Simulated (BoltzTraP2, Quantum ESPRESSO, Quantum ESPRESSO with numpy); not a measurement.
# CuI (Marshite): band edges, effective masses and transport, part 4 of 5

Aim: where do the bands of CuI (Marshite) have their extrema, how heavy are electrons and holes, and what Seebeck coefficient follows?

Quantum ESPRESSO 7.5; DFT LDA, scalar-relativistic, plane waves, PseudoDojo norm-conserving pseudopotentials.

So far, gap on the ground-state mesh (eV): step 2 (a first look on a coarse mesh) 0.911; step 3 (ground state) 0.913.

The database entry behind the starting cell differs from later determinations by our own check (about 0.15 % long (mineral sample)), so it need not match the best structure at ambient conditions.

In doubt: a PseudoDojo file used here is known to give poor structures and forces, which bears on pressures, cells, forces and phonons.

### Step 6. Boltzmann transport at constant relaxation time

Boltzmann transport with one relaxation time: doping only moves the chemical potential, and τ drops out of the Seebeck and Hall coefficients.

This step: DFT LDA, scalar-relativistic, plane waves, PseudoDojo norm-conserving pseudopotentials (Quantum ESPRESSO with numpy post-processing).

This step gave:

- hole density-of-states mass at 300 K: 2.14 m_e, all valleys
- electron density-of-states mass at 300 K: 0.139 m_e, all valleys; rough where light
- gap used: 0.9126 eV

Rigid bands, constant relaxation time; rows that the mesh does not resolve are left out; x, y and z agree. Transport, by row, the first 40 of 45 rows:

```
T (K)  doping (cm^-3, + holes)  mu - E_VBM (eV)  S x (uV/K)  sigma/tau x (1/(Ω m s))  kappa_e/tau x (W/(m K s))  S² sigma/tau x (W/(m K² s))  R_H, B along z (cm³/C)  Lorenz number (1e-8 V²/K²)  conductivity mass (m_e)  minority/majority carriers  mean S with tau ~ 1/DOS (uV/K)
  300                 -1.00e21            2.038       -30.3                  5.77e19                    4.67e14                      5.31e10                -0.00471                         2.7                    0.488                    4.50e-36                            41.2
  300                 -3.00e20            1.629       -15.3                  2.54e19                    1.85e14                       5.93e9                 -0.0198                        2.43                    0.333                    1.10e-28                               2
  300                 -1.00e20            1.336       -25.3                  1.16e19                    8.40e13                       7.41e9                  -0.062                        2.42                    0.244                    2.80e-23                             0.3
  300                 -3.00e19            1.132       -46.9                  4.51e18                    3.16e13                       9.91e9                  -0.208                        2.33                    0.188                    2.50e-19                           -21.2
  300                 -1.00e19            1.023       -88.3                  1.72e18                    1.13e13                      1.34e10                  -0.628                        2.19                    0.164                    5.20e-17                           -54.5
  300                 -1.00e18           0.9125      -241.5                  1.90e17                    1.08e12                      1.11e10                   -6.28                        1.89                    0.148                    3.70e-14                          -189.2
  300                 -1.00e17            0.847      -433.8                  1.93e16                    1.07e11                       3.64e9                   -62.7                        1.84                    0.146                    4.60e-12                          -376.7
  300                  1.00e17           0.1724       801.7                  3.43e15                    1.86e10                       2.21e9                    65.3                         1.8                    0.821                    4.80e-12                           749.1
  300                  1.00e18           0.1128       603.3                  3.43e16                    1.86e11                      1.25e10                    6.52                         1.8                    0.821                    4.70e-14                           550.9
  300                  3.00e18           0.0842       508.8                  1.03e17                    5.57e11                      2.67e10                    2.17                         1.8                     0.82                    5.20e-15                           456.7
  300                  1.00e19           0.0523       405.6                  3.44e17                    1.86e12                      5.66e10                   0.649                         1.8                     0.82                    4.60e-16                           354.6
  300                  3.00e19           0.0218       312.5                  1.03e18                    5.62e12                      1.01e11                   0.214                        1.81                    0.818                    4.70e-17                           264.2
  300                  1.00e20          -0.0163       213.5                  3.46e18                    1.92e13                      1.58e11                  0.0623                        1.85                    0.814                    3.20e-18                           172.3
  300                  3.00e20          -0.0637       130.5                  1.03e19                    6.14e13                      1.76e11                  0.0198                        1.98                    0.818                    1.70e-19                            97.8
  300                  1.00e21          -0.1539        65.1                  3.22e19                    2.19e14                      1.37e11                 0.00553                        2.26                    0.874                    1.60e-21                            38.9
  600                 -3.00e20            1.622       -31.2                  2.51e19                    3.65e14                      2.44e10                 -0.0199                        2.42                    0.337                    1.90e-14                             1.2
  600                 -1.00e20            1.327       -50.7                  1.14e19                    1.60e14                      2.92e10                 -0.0623                        2.34                    0.248                    1.70e-11                            -9.8
  600                 -3.00e19            1.118       -92.1                  4.32e18                    5.61e13                      3.67e10                   -0.21                        2.16                    0.195                     3.30e-9                             -48
  600                 -1.00e19           0.9991      -155.2                  1.62e18                    1.93e13                      3.89e10                  -0.632                        1.99                    0.174                     9.70e-8                          -106.6
  600                 -3.00e18           0.9105      -243.9                  5.10e17                    5.77e12                      3.04e10                   -2.11                        1.89                    0.166                     1.80e-6                          -190.4
  600                 -1.00e18           0.8455      -333.7                  1.73e17                    1.92e12                      1.93e10                   -6.33                        1.85                    0.163                     1.90e-5                          -277.8
  600                 -1.00e17           0.7228      -528.9                  1.75e16                    2.07e11                       4.89e9                   -63.2                        1.98                    0.162                       0.002                          -472.5
  600                  1.00e17           0.4024       866.1                  3.37e15                    1.17e11                       2.53e9                    54.4                        5.77                    0.837                      0.0021                           121.2
  600                  1.00e18           0.2834       688.4                  3.33e16                    3.60e11                      1.58e10                    5.92                         1.8                    0.846                     2.10e-5                           628.8
  600                  3.00e18           0.2265         594                  9.99e16                    1.06e12                      3.52e10                    1.97                        1.77                    0.846                     2.30e-6                           544.6
  600                  1.00e19           0.1637       490.4                  3.33e17                    3.53e12                      8.00e10                   0.592                        1.77                    0.847                     2.00e-7                           442.3
  600                  3.00e19           0.1055       396.3                  9.98e17                    1.06e13                      1.57e11                   0.197                        1.77                    0.848                     2.20e-8                           348.7
  600                  1.00e20           0.0384       294.4                  3.31e18                    3.58e13                      2.87e11                  0.0585                         1.8                    0.851                     1.80e-9                           248.2
  600                  3.00e20           -0.032       205.2                  9.82e18                    1.10e14                      4.13e11                  0.0191                        1.87                    0.861                    1.50e-10                           161.3
  600                  1.00e21          -0.1386       120.1                  3.12e19                    3.83e14                      4.50e11                 0.00544                        2.04                    0.903                    5.90e-12                            80.1
  900                 -3.00e20            1.608       -49.5                  2.47e19                    5.59e14                      6.05e10                   -0.02                        2.51                    0.342                     1.50e-9                             0.7
  900                 -1.00e20            1.311         -76                  1.10e19                    2.26e14                      6.38e10                  -0.063                        2.27                    0.255                     2.10e-7                           -21.5
  900                 -3.00e19            1.094      -131.7                  4.09e18                    7.58e13                      7.09e10                  -0.213                        2.06                    0.207                     1.20e-5                           -75.4
  900                 -1.00e19           0.9595      -205.2                  1.50e18                    2.60e13                      6.29e10                   -0.64                        1.93                    0.189                     2.00e-4                          -147.1
  900                 -3.00e18           0.8466      -298.9                  4.68e17                    8.34e12                      4.18e10                   -2.13                        1.98                    0.181                      0.0028                          -239.7
  900                 -1.00e18           0.7573      -382.2                  1.62e17                    4.25e12                      2.37e10                   -6.17                        2.91                    0.178                       0.026                          -328.7
  900                 -1.00e17           0.6372      -375.4                  3.96e16                    7.28e12                       5.57e9                   -22.6                        20.5                        -                        0.56                          -455.5
  900                  1.00e17           0.5915      -189.7                  2.70e16                    1.02e13                       9.70e8                   -25.9                          42                        -                        0.56                          -500.4
  900                  1.00e18           0.4739         568                  3.68e16                    7.77e12                      1.19e10                   0.996                        23.4                    0.787                       0.027                          -484.8
  900                  3.00e18           0.3904       624.1                  9.65e16                    4.27e12                      3.76e10                    1.66                        4.92                    0.879                      0.0031                           -25.9
```

Mean of the diagonal. Table of Seebeck coefficient by p-type doping:

```
p-type doping (cm^-3)  300 K (μV/K)  600 K (μV/K)  900 K (μV/K)
               1.0e17           802           866          -190
               1.0e18           603           688           568
               3.0e18           509           594           624
               1.0e19           406           490           541
               3.0e19           312           396           448
               1.0e20           214           294           346
               3.0e20           130           205           255
               1.0e21          65.1           120           163
```

The density of states has structure finer than the step of the table below, so its rows give means over 0.1 eV, whole bins alone (the curve runs from -1.5 to 2.4 eV). Peaks (eV: height): -1.28: 5.43.

Density of states against energy, zero at the valence-band maximum; means over each step:

energy (eV), density of states (states/eV/cell) and a bar:
```
     -1.4       4.42 ###########################
     -1.3       4.92 ##############################
     -1.2       4.76 #############################
     -1.1       4.12 #########################
     -1.0       3.70 #######################
     -0.9       3.37 #####################
     -0.8       3.12 ###################
     -0.7       2.60 ################
     -0.6       1.85 ###########
     -0.5       1.43 #########
     -0.4       1.12 #######
     -0.3       0.87 #####
     -0.2       0.65 ####
     -0.1       0.42 ###
      0.0       0.09 #
      0.1       0.00 
      0.2       0.00 
      0.3       0.00 
      0.4       0.00 
      0.5       0.00 
      0.6       0.00 
      0.7       0.00 
      0.8       0.00 
      0.9       0.00 
      1.0       0.01 
      1.1       0.01 
      1.2       0.02 
      1.3       0.02 
      1.4       0.03 
      1.5       0.04 
      1.6       0.05 
      1.7       0.06 
      1.8       0.08 
      1.9       0.09 #
      2.0       0.16 #
      2.1       0.38 ##
      2.2       0.51 ###
      2.3       0.54 ###
```

The hot, lightly doped rows show conduction by both carriers. Its onset is set by the gap, which a semilocal level does not get right.

Settings: bands on 18×18×18 points, 1247 star functions (5 a point), sums on 108×108×108; no shift of the gap.

The thermal density-of-states mass of electrons, 0.14 mₑ, agrees with 0.13 mₑ from the curvature and the valley count.

Measured cost of this study's runs, whether or not they are used above (Quantum ESPRESSO's pw.x, CuI, 2 atoms, cutoff 92 Ry), all on 8 MPI ranks of Arm Neoverse V2, shared host:

| run | level | k-mesh | dense mesh | wall time |
| --- | --- | --- | --- | --- |
| SCF | LDA, spin-polarised | 6×6×6 | – | 7.2 s |
| SCF | LDA | 8×8×8 | – | 7.1 s |
| states at fixed density | LDA | 18×18×18 | 18×18×18 | 24 s |
| bands at fixed density | LDA | – | – | 13 s |

Each time is that of one step. Some steps read the files of earlier runs, which need not all be listed here.

(Continued in part 5 of 5.)

[Launcher and loader lines and one remark on files are left out of these logs.]

[Logs are printed without paths, hosts, clocks, repeated set-up lines and the standing remarks that a program may print on its own settings, such as how far it seeks lower states.]

[Hosts, paths, dates, database ids (printed as entryN), source tags and the programs' standing remarks are cut or masked in the printed files.]
